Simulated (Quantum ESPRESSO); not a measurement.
# N K ELNES/XANES of Li2HN (Imm2) from DFT, part 3 of 4

Aim: the near-edge shape at the N K edge of Li2HN (Imm2), and what the core hole does to it.

Quantum ESPRESSO 7.5; X-ray absorption near-edge structure, plane-wave PAW PBEsol, one-electron final states by a Lanczos continued fraction.

So far. Step 2 (Ground state of the crystal): The mesh shows a gap of 2.72 eV, so the hole is first treated in a charged cell, without the excited electron. Step 3 (Spectrum without a core hole, N atom 1): Main maxima below 24 eV (height): 2.3 eV (1.11), 6.8 eV (2.13), 14.9 eV (1.02), 17.3 eV (1.46) and 23.2 eV (0.84). A K edge sees empty p states on the absorber.

**8. Spectrum with FCH, N atom 1**

The Lanczos recursion gives the spectrum without computing empty bands; each polarisation needs a run of its own on the full k mesh. xe0 is set between filled and empty states, and states below it are cut. The file of filecore holds the core orbital, taken from the hole-free data set.

The input, xspectra.in:

```
&input_xspectra
   calculation='xanes_dipole', edge='K'
   prefix='x', outdir='tmp', xiabs=1, xe0=3.7531
   xonly_plot=.false., x_save_file='xanes.sav'
   xniter=3000, xcheck_conv=20, xerror=0.005
   xcoordcrys=.false., xepsilon(1)=1, xepsilon(2)=0, xepsilon(3)=0
/
&plot
   xnepoint=413, xemin=-10, xemax=45, terminator=.true., cut_occ_states=.true.
   xgamma=0.4
/
&pseudos
   filecore='../N.wfc'
/
&cut_occ
   cut_desmooth=0.1, cut_stepl=0.05, cut_stepu=0.05, cut_ierror=1e-5
/
5 5 5 0 0 0
```

xspectra_1.in, as its differences from xspectra.in of step 8:

```diff
@@ -5,3 +5,3 @@
    xniter=3000, xcheck_conv=20, xerror=0.005
-   xcoordcrys=.false., xepsilon(1)=1, xepsilon(2)=0, xepsilon(3)=0
+   xcoordcrys=.false., xepsilon(1)=0, xepsilon(2)=1, xepsilon(3)=0
 /
```

xspectra_2.in, as its differences from xspectra_1.in of step 8:

```diff
@@ -5,3 +5,3 @@
    xniter=3000, xcheck_conv=20, xerror=0.005
-   xcoordcrys=.false., xepsilon(1)=0, xepsilon(2)=1, xepsilon(3)=0
+   xcoordcrys=.false., xepsilon(1)=0, xepsilon(2)=0, xepsilon(3)=1
 /
```

The run is started by

```bash
> OMP_NUM_THREADS=1 mpirun --oversubscribe --bind-to none -np 4 xspectra.x -nk 4 -in xspectra.in > xspectra.out
```

Output:

```text
     [... banner and references ...]
Reading input_file

     calculation: xanes_dipole

     xepsilon  [cartesian coordinates]:   1.000000   0.000000   0.000000

     xonly_plot: FALSE
        => complete calculation: Lanczos + spectrum plot

     filecore (core-wavefunction file): ../N.wfc

     main plot parameters:
        cut_occ_states: TRUE
        gamma_mode:  constant
        -> using xgamma [eV]:  0.40
        xemin [eV]: -10.00
        xemax [eV]:  45.00
        xnepoint:  413
        xe0 [eV]:   3.753100 (energy zero read in input file)

     WARNING: variable ef_r is obsolete

                      Reading SCF save directory: x.save

     tmp/x.save/

     Exchange-correlation= PBESOL
                           (   1   4  10   8   0   0   0)

     G-vector sticks info

     negative rho (up, down):  1.914E-02 0.000E+00

                           Getting the Fermi energy

     From SCF save directory:
        ehomo [eV]:    2.8049 (highest occupied level)
        elumo [eV]:    4.7013 (lowest occupied level)
        ef    [eV]:    2.8049

     -> ef (in eV) will be written in x_save_file

                           Energy zero of the spectrum

     -> ef will NOT be used as energy zero of the spectrum
       (because xe0 read in input file)

     G-vector sticks info

     bravais-lattice index     =            0
     lattice parameter (alat)  =       9.3565  a.u.
     unit-cell volume          =     895.4831 (a.u.)^3
     number of atoms/cell      =           16
     number of atomic types    =            4
     number of electrons       =        48.00
     number of Kohn-Sham states=           28
     kinetic-energy cutoff     =      50.0000  Ry
     charge density cutoff     =     410.0000  Ry
     Exchange-correlation= PBESOL
                           (   1   4  10   8   0   0   0)

     celldm(1)=   9.356509  celldm(2)=   0.000000  celldm(3)=   0.000000
     celldm(4)=   0.000000  celldm(5)=   0.000000  celldm(6)=   0.000000

     crystal axes: (cart. coord. in units of alat)
               a(1) = (  -0.716261   0.000000   0.697832 )
               a(2) = (  -0.716261   0.000000  -0.697832 )
               a(3) = (   0.000000  -1.093612   0.697832 )

     reciprocal axes: (cart. coord. in units 2 pi/alat)
               b(1) = ( -0.698069  0.457200  0.716505 )
               b(2) = ( -0.698069 -0.457200 -0.716505 )
               b(3) = ( -0.000000 -0.914401  0.000000 )

     ../pp/N.pbesol-n-kjpaw-1sch.UPF
     Pseudo is Projector augmented-wave + core cor, Zval =  6.0
     Shape of augmentation charge: PSQ
     Using radial grid of 1085 points,  4 beta functions with:
                l(1) =   0
                l(2) =   0
                l(3) =   1
                l(4) =   1
     Q(r) pseudized with 0 coefficients

     ../pp/N.pbesol-n-kjpaw.UPF
     Pseudo is Projector augmented-wave + core cor, Zval =  5.0
     Shape of augmentation charge: PSQ
     Using radial grid of 1085 points,  4 beta functions with:
                l(1) =   0
                l(2) =   0
                l(3) =   1
                l(4) =   1
     Q(r) pseudized with 0 coefficients

     PseudoPot. #3 for Li:     Pseudo is Projector augmented-wave, Zval =  3.0

     ../pp/H.pbesol-n-kjpaw.UPF
     Pseudo is Projector augmented-wave, Zval =  1.0
     Shape of augmentation charge: PSQ
     Using radial grid of  929 points,  2 beta functions with:
                l(1) =   0
                l(2) =   0
     Q(r) pseudized with 0 coefficients

     atomic species   valence    mass     pseudopotential
     N0                6.00     1.00000     N ( 1.00)
     N                 5.00     1.00000     N ( 1.00)
     Li                3.00     1.00000     Li( 1.00)
     H                 1.00     1.00000     H ( 1.00)

      4 Sym. Ops. (no inversion) found

   Cartesian axes

     site n.     atom                  positions (alat units)
         1        N0     tau(   1) = (  -0.7162614   0.0000000  -0.0429620  )
         2        N      tau(   2) = (  -1.0743921  -0.5468062   0.3059540  )
[...]
14        H      tau(  14) = (  -0.3581307  -0.5468062   0.5146435  )
        15        H      tau(  15) = (  -0.7162614   0.0000000   0.1657274  )
        16        H      tau(  16) = (  -1.0743921  -0.5468062   0.5146435  )

     number of k points=   125

     Number of k-points >= 100: set verbosity='high' to print them.

     Dense  grid:   125529 G-vectors     FFT dimensions: (  64,  64,  80)

     Smooth grid:    42773 G-vectors     FFT dimensions: (  45,  45,  60)

     The potential is recalculated from file :
     tmp/x.save/charge-density

     negative rho (up, down):  1.914E-02 0.000E+00
     Starting wfcs are   60 atomic wfcs
     Checking if some PAW data can be deallocated...

               Reading core wavefunction file for the absorbing atom

     ../N.wfc successfully read

                              Attributing the PAW radii
                     for the absorbing atom [units: Bohr radius]

        PAW proj 1: r_paw(l= 0)= 1.95  (1.5*r_cut)
        PAW proj 2: r_paw(l= 0)= 1.95  (1.5*r_cut)
        PAW proj 3: r_paw(l= 1)= 2.03  (1.5*r_cut)
        PAW proj 4: r_paw(l= 1)= 2.03  (1.5*r_cut)

        NB: The calculation will not necessary use all these r_paw values.
            - For a edge in the electric-dipole approximation,
              only the r_paw(l=1) values are used.
            - For a K edge in the electric-quadrupole approximation,
              only the r_paw(l=2) values are used.

            - For a L2 or L3 edge in the electric-quadrupole approximation,

              all projectors (s, p and d) are used.

     init_gipaw_1: projectors nearly linearly dependent:
     ntyp =  4, l/n1/n2 =  0 2 1  0.99769444

                          Starting XANES calculation
                     in the electric dipole approximation

     Method of calculation based on the Lanczos recursion algorithm
        - STEP 1: Construction of a kpoint-dependent Lanczos basis,
          in which the Hamiltonian is tridiagonal (each 'iter'
          corresponds to the calculation of one more Lanczos vector)
        - STEP 2: Calculation of the cross-section as a continued fraction
          averaged over the k-points.

     ... Begin STEP 1 ...

        Radial transition matrix element(s) used in the calculation of the
        initial vector of the Lanczos basis (|tilde{phi}_abs> normalized)
        | For PAW proj. (l=1) #1: radial matrix element =   0.183497983
        | For PAW proj. (l=1) #2: radial matrix element =   0.221519759

NB: the    32 k-point are not all listed below because npool=  4
        |-------------------------------------------------------------
        ! k-point #     1:  (-0.0000,  0.0000,  0.0000),  0.0160,   1
        |-------------------------------------------------------------
 okvan= T
        |   Norm of the initial Lanczos vector: 0.14715807E+00
        |   Estimated error at iter     20:   1.00638404
        |   Estimated error at iter     40:   0.31664281
        |   Estimated error at iter     60:   0.15530948
        |   Estimated error at iter     80:   0.16471727
        |   Estimated error at iter    100:   0.03933609
[...]
!   => CONVERGED at iter    240 with error=  0.00448265
        |-------------------------------------------------------------
        ! k-point #     2:  (-0.0000, -0.1829,  0.0000),  0.0160,   1
        |-------------------------------------------------------------
 okvan= T
        |   Norm of the initial Lanczos vector: 0.14716376E+00
[...]
!   => CONVERGED at iter    300 with error=  0.00460850
        |-------------------------------------------------------------
     [... 29 further k-points ...]
        ! k-point #    32:  (-0.2792, -0.1829,  0.0000),  0.0160,   1
        |-------------------------------------------------------------
 okvan= T
        |   Norm of the initial Lanczos vector: 0.14715866E+00
[...]
|   Estimated error at iter    400:   0.01288037
        |   Estimated error at iter    420:   0.00938431
        |   Estimated error at iter    440:   0.00819967
        !   => CONVERGED at iter    460 with error=  0.00231470

     Results of STEP 1 successfully written in x_save_file
     x_save_file name:
     ->  xanes.sav
     x_save_file version:  2

     ... End STEP 1 ...

     ... Begin STEP 2 ...

     The spectrum is calculated using the following parameters:
        xe0 [eV]:    3.7531
        the occupied states are elimintate from the spectrum
        xemin [eV]: -10.00
        xemax [eV]:  45.00
        xnepoint:  413
        constant broadening parameter [eV]:    0.400
        Core level energy [eV]:  -409.9
         (from electron binding energy of neutral atoms in X-ray data booklet)

     Cross-section successfully written in xanes.dat

     ... End STEP 2 ...

                                END JOB XSpectra
```

The job ended after 2.2 min (4 MPI ranks of Intel Xeon 6975P-C (Granite Rapids), shared host; peak memory 0.13 GiB; 8.6 min of CPU time).

The N K spectrum, N atom 1, full core hole (charged cell) (energy from the lowest empty level; intensity scaled to a mean of 1 over the first 20 eV; the points at xe0, where the cut of filled states can leave a spike, are interpolated; polarised curves are means over the symmetry-equivalent atoms):

| E (eV) | isotropic | ε ∥ x | ε ∥ y | ε ∥ z |
| --- | --- | --- | --- | --- |
| -2.0 | 0.06 | 0.03 | 0.03 | 0.10 |
| -1.4 | 0.08 | 0.04 | 0.04 | 0.14 |
| -0.8 | 0.11 | 0.05 | 0.05 | 0.23 |
| -0.2 | 0.19 | 0.07 | 0.07 | 0.43 |
| 0.4 | 0.43 | 0.13 | 0.10 | 1.06 |
| 1.0 | 0.92 | 0.25 | 0.17 | 2.35 |
| 1.6 | 1.48 | 0.39 | 0.36 | 3.68 |
| 2.2 | 1.05 | 0.50 | 0.68 | 1.98 |
| 2.8 | 1.02 | 0.58 | 1.06 | 1.42 |
| 3.4 | 1.02 | 0.70 | 1.15 | 1.20 |
| 4.0 | 1.31 | 1.13 | 1.05 | 1.75 |
| 4.6 | 1.83 | 1.58 | 1.38 | 2.54 |
| 5.2 | 1.77 | 1.18 | 2.19 | 1.94 |
| 5.8 | 1.52 | 0.97 | 1.94 | 1.63 |
| 6.4 | 1.87 | 1.49 | 1.97 | 2.14 |
| 7.0 | 1.83 | 2.01 | 1.71 | 1.78 |
| 7.6 | 1.52 | 2.42 | 1.29 | 0.84 |
| 8.2 | 1.13 | 1.94 | 0.86 | 0.58 |
| 8.8 | 0.88 | 1.27 | 0.73 | 0.63 |
| 9.4 | 0.75 | 0.95 | 0.56 | 0.75 |
| 10.0 | 0.57 | 0.69 | 0.49 | 0.54 |
| 10.6 | 0.45 | 0.50 | 0.47 | 0.38 |
| 11.2 | 0.46 | 0.56 | 0.39 | 0.41 |
| 11.8 | 0.47 | 0.43 | 0.52 | 0.47 |
| 12.4 | 0.49 | 0.39 | 0.53 | 0.56 |
| 13.0 | 0.39 | 0.32 | 0.38 | 0.46 |
| 13.6 | 0.45 | 0.39 | 0.52 | 0.45 |
| 14.2 | 0.73 | 0.66 | 0.87 | 0.66 |
| 14.8 | 1.07 | 0.88 | 1.31 | 1.01 |
| 15.4 | 1.08 | 0.93 | 1.23 | 1.09 |
| 16.0 | 1.00 | 0.96 | 0.87 | 1.17 |
| 16.6 | 0.97 | 1.01 | 0.62 | 1.28 |
| 17.2 | 1.18 | 1.28 | 0.75 | 1.50 |
| 17.8 | 1.15 | 1.11 | 0.92 | 1.42 |
| 18.4 | 0.94 | 0.62 | 0.84 | 1.37 |
| 19.0 | 0.69 | 0.41 | 0.61 | 1.06 |
| 19.6 | 0.67 | 0.36 | 0.56 | 1.09 |
| 20.2 | 0.61 | 0.44 | 0.50 | 0.89 |
| 20.8 | 0.51 | 0.42 | 0.39 | 0.72 |
| 21.4 | 0.51 | 0.38 | 0.44 | 0.71 |
| 22.0 | 0.59 | 0.42 | 0.60 | 0.76 |
| 22.6 | 0.57 | 0.50 | 0.53 | 0.68 |
| 23.2 | 0.65 | 0.61 | 0.64 | 0.69 |
| 23.8 | 0.70 | 0.74 | 0.76 | 0.61 |
| 24.4 | 0.56 | 0.55 | 0.58 | 0.55 |
| 25.0 | 0.51 | 0.45 | 0.50 | 0.58 |
| 25.6 | 0.51 | 0.44 | 0.51 | 0.58 |
| 26.2 | 0.54 | 0.43 | 0.55 | 0.64 |
| 26.8 | 0.48 | 0.44 | 0.57 | 0.43 |
| 27.4 | 0.43 | 0.41 | 0.50 | 0.39 |
| 28.0 | 0.39 | 0.42 | 0.40 | 0.36 |
| 28.6 | 0.37 | 0.44 | 0.35 | 0.31 |
| 29.2 | 0.40 | 0.44 | 0.40 | 0.35 |
| 29.8 | 0.40 | 0.46 | 0.41 | 0.34 |
| 30.4 | 0.40 | 0.50 | 0.37 | 0.34 |
| 31.0 | 0.43 | 0.57 | 0.40 | 0.34 |
| 31.6 | 0.44 | 0.56 | 0.43 | 0.34 |

Main maxima below 24 eV (height): 1.6 eV (1.48), 4.8 eV (1.87), 6.7 eV (1.96), 15.1 eV (1.12), 17.5 eV (1.20) and 23.8 eV (0.71). 

The hole costs E(hole) − E(ground) = 397.82 eV, and the lowest empty level of the hole cell lies at 4.70 eV, which puts the zero at 402.52 eV. One term is added: -7.82 eV, since the hole is spin-paired here and a spin-polarised one costs that much less in the free atom (computed apart). The photon energy is then 394.70 eV. The functional and the charged cell's background leave an error in such absolute values: in the free atom PBEsol prices this hole 1.8 eV below PBE (computed apart), and PBE is itself good to a few eV.

**9. Another broadening**

The final state's lifetime shortens with energy, so measured features broaden above the edge; the saved Lanczos coefficients are redrawn with a width that grows.

The input, xspectra_plot.in:

```
&input_xspectra
   calculation='xanes_dipole', edge='K'
   prefix='x', outdir='tmp', xiabs=1, xe0=3.7531
   xonly_plot=.true., x_save_file='xanes.sav'
   xniter=3000, xcheck_conv=20, xerror=0.005
   xcoordcrys=.false., xepsilon(1)=1, xepsilon(2)=0, xepsilon(3)=0
/
&plot
   xnepoint=413, xemin=-10, xemax=45, terminator=.true., cut_occ_states=.true.
   gamma_mode='variable', gamma_energy(1)=4, gamma_energy(2)=25, gamma_value(1)=0.3, gamma_value(2)=2.5
/
&pseudos
   filecore='../N.wfc'
/
&cut_occ
   cut_desmooth=0.1, cut_stepl=0.05, cut_stepu=0.05, cut_ierror=1e-5
/
5 5 5 0 0 0
```

The run is started by

```bash
> OMP_NUM_THREADS=1 xspectra.x -in xspectra_plot.in > xspectra_plot.out
```

Output:

```text
     [... banner and references ...]
Reading input_file
     -------------------------------------------------------------------------

     calculation: xanes_dipole

     xonly_plot: TRUE
        => only the spectrum plot

     main plot parameters:
        cut_occ_states: TRUE
        gamma_mode:  variable
        -> first, constant up to point ( 4.00, 0.30) [eV]
        -> then, linear up to point (25.00, 2.50) [eV]
        -> finally, constant up to xemax
        xemin [eV]: -10.00
        xemax [eV]:  45.00
        xnepoint:  413
[...]
xemin [eV]: -10.00
        xemax [eV]:  45.00
        xnepoint:  413
        energy-dependent broadening parameter:
         -> first, constant up to point ( 4.00, 0.30) [eV]
         -> then, linear up to point (25.00, 2.50) [eV]
         -> finally, constant up to xemax
        Core level energy [eV]:  -409.9
         (from electron binding energy of neutral atoms in X-ray data booklet)

     Cross-section successfully written in xanes.dat

     -------------------------------------------------------------------------
                                END JOB XSpectra
     -------------------------------------------------------------------------
[key lines of the parts left out:]
Fermi level [eV]:   2.8049
```

Run time: 5.3 s. Hardware: 1 MPI rank; peak memory 0.05 GiB.

With a Lorentzian half width 0.3 eV up to 4 eV, rising linearly to 2.5 eV at 25 eV (counted from xe0, 0.9 eV below the zero used here), the maxima are 1.5 eV (1.71), 2.7 eV (1.06), 4.8 eV (1.84), 6.5 eV (1.76) and 16.7 eV (0.91).

**10. Supercell with XCH, N atom 1**

The holes are 5.0 Å apart. The excited electron is kept in the cell, where it fills the lowest empty states and screens the hole.

Changed against the first core-hole run: core hole to XCH.

The input, scf.in:

```
&control
   calculation='scf', prefix='x', pseudo_dir='../pp', outdir='tmp', tprnfor=.true.
/
&system
   ibrav=0, nat=16, ntyp=4, nbnd=30
   ecutwfc=50, ecutrho=410
   occupations='smearing', smearing='gaussian', degauss=0.003
/
&electrons
   conv_thr=1.6e-07, electron_maxstep=120
   mixing_beta=0.5
/
ATOMIC_SPECIES
N0 1.0 N.pbesol-n-kjpaw-1sch.UPF
N 1.0 N.pbesol-n-kjpaw.UPF
Li 1.0 Li.pbesol-sl-kjpaw.UPF
H 1.0 H.pbesol-n-kjpaw.UPF
CELL_PARAMETERS angstrom
  -3.54639000 0.00000000 3.45514200
  -3.54639000 0.00000000 -3.45514200
  0.00000000 -5.41475000 3.45514200
ATOMIC_POSITIONS crystal
N0   0.46921750 0.53078250 0.00000000
N    0.71921750 0.78078250 0.50000000
N    0.96921750 0.03078250 0.00000000
N    0.21921750 0.28078250 0.50000000
Li   0.86908150 0.63091850 0.78387500
Li   0.11908150 0.88091850 0.28387500
Li   0.36908150 0.13091850 0.78387500
Li   0.61908150 0.38091850 0.28387500
Li   0.40295650 0.59704350 0.71612500
Li   0.65295650 0.84704350 0.21612500
Li   0.90295650 0.09704350 0.71612500
Li   0.15295650 0.34704350 0.21612500
H    0.11874450 0.88125550 0.00000000
H    0.36874450 0.13125550 0.50000000
H    0.61874450 0.38125550 0.00000000
H    0.86874450 0.63125550 0.50000000
K_POINTS automatic
4 4 4 0 0 0
```

The run is started by

```bash
> OMP_NUM_THREADS=1 mpirun --oversubscribe --bind-to none -np 4 pw.x -nk 4 -in scf.in > scf.out
```

Output:

```text
     [... banner and references ...]
[banner, memory and clock lines left out]
using ibrav=0 with symmetry is DISCOURAGED, use correct ibrav instead

     G-vector sticks info

     bravais-lattice index     =            0
     lattice parameter (alat)  =       9.3565  a.u.
     unit-cell volume          =     895.4831 (a.u.)^3
     number of atoms/cell      =           16
     number of atomic types    =            4
     number of electrons       =        49.00
     number of Kohn-Sham states=           30
     kinetic-energy cutoff     =      50.0000  Ry
     charge density cutoff     =     410.0000  Ry
     scf convergence threshold =      1.6E-07
     mixing beta               =       0.5000
     number of iterations used =            8  plain     mixing
     Exchange-correlation= SLA  PW   PSX  PSC
                           (   1   4  10   8   0   0   0)

     celldm(1)=   9.356509  celldm(2)=   0.000000  celldm(3)=   0.000000
     celldm(4)=   0.000000  celldm(5)=   0.000000  celldm(6)=   0.000000

     crystal axes: (cart. coord. in units of alat)
               a(1) = (  -0.716261   0.000000   0.697832 )
               a(2) = (  -0.716261   0.000000  -0.697832 )
               a(3) = (   0.000000  -1.093612   0.697832 )

     reciprocal axes: (cart. coord. in units 2 pi/alat)
               b(1) = ( -0.698069  0.457200  0.716505 )
               b(2) = ( -0.698069 -0.457200 -0.716505 )
               b(3) = ( -0.000000 -0.914401  0.000000 )

     ../pp/N.pbesol-n-kjpaw-1sch.UPF
     Pseudo is Projector augmented-wave + core cor, Zval =  6.0
     Shape of augmentation charge: PSQ
[...]
iteration # 13     ecut=    50.00 Ry     beta= 0.50
     Davidson diagonalization with overlap
     ethr =  4.00E-10,  avg # of iterations =  5.8

     negative rho (up, down):  1.878E-02 0.000E+00

     End of self-consistent calculation

          k =-0.0000 0.0000 0.0000 (  5355 PWs)   bands (ev):

   -41.3193 -41.2911 -41.2697 -41.2471 -41.2000 -41.1915 -40.7816 -40.7766
   -14.3169 -11.1981 -10.7434 -10.7364  -4.4095  -2.3414  -1.6320  -1.4478
    -1.2364  -0.4394   0.8663   0.9754   1.3569   1.5050   2.3408   2.4611
     4.7580   5.3600   6.8739   7.3730   8.8937   9.3320

     [... bands of 17 further k-points ...]

     the Fermi energy is     5.8983 ev

!    total energy              =    -242.64191050 Ry
     total all-electron energy =      -531.319216 Ry
     estimated scf accuracy    <       0.00000002 Ry
     smearing contrib. (-TS)   =      -0.00007355 Ry
     internal energy E=F+TS    =    -242.64183696 Ry

     The total energy is F=E-TS. E is the sum of the following terms:
     one-electron contribution =    -100.33095427 Ry
     hartree contribution      =      56.70572591 Ry
     xc contribution           =     -55.58488516 Ry
     ewald contribution        =    -117.93423355 Ry
     one-center paw contrib.   =     -25.49748989 Ry

     convergence has been achieved in  13 iterations

     negative rho (up, down):  1.878E-02 0.000E+00

     Forces acting on atoms (cartesian axes, Ry/au):

     atom    1 type  1   force =    -0.00000000    0.00000000   -0.01279026
     atom    2 type  2   force =    -0.00000000   -0.00000000   -0.01926566
     atom    3 type  2   force =     0.00000000   -0.00000000   -0.04110980
[...]
atom   15 type  4   force =    -0.00000000   -0.00000000   -0.00905886
     atom   16 type  4   force =     0.00000000   -0.00000000    0.02018351

     Total force =     0.087893     Total SCF correction =     0.000082

     XML data file, charge density, pseudopotentials, collected wavefunctions
```

It took 18 s on 4 MPI ranks; peak memory 0.17 GiB; 71 s of CPU time.

Energy with the hole: -7228.966 eV, cores included.

**11. Excitation energy, N atom 1**

With the excited electron kept in the cell the system stays neutral, and the energy difference is an excitation energy by itself. In a small cell that electron takes up a good share of the lowest empty band, or all of one, which shifts the value from the true onset.

The total-energy difference is 403.41 eV. With the free-atom term of -7.82 eV for this edge, the photon energy is 395.59 eV.

(Continued in part 4 of 4.)

[Banner, clock and machine lines of the logs are left out without a mark of their own.]

[Logs are printed without paths, hosts, clocks, repeated set-up lines and the standing remarks that a program may print on its own settings, such as how far it seeks lower states.]

[Hosts, paths, dates, database ids (printed as entryN), source tags and the programs' standing remarks are cut or masked in the printed files.]

[Lists of maxima count a maximum above −3 eV only where it reaches 4 % of the highest in the window and stands out from its surroundings by 2 % of it (1.5 % where it reaches 55 %); shoulders and weaker maxima are passed over, and of the rest the first, up to two pre-edge ones and the few strongest are named.]
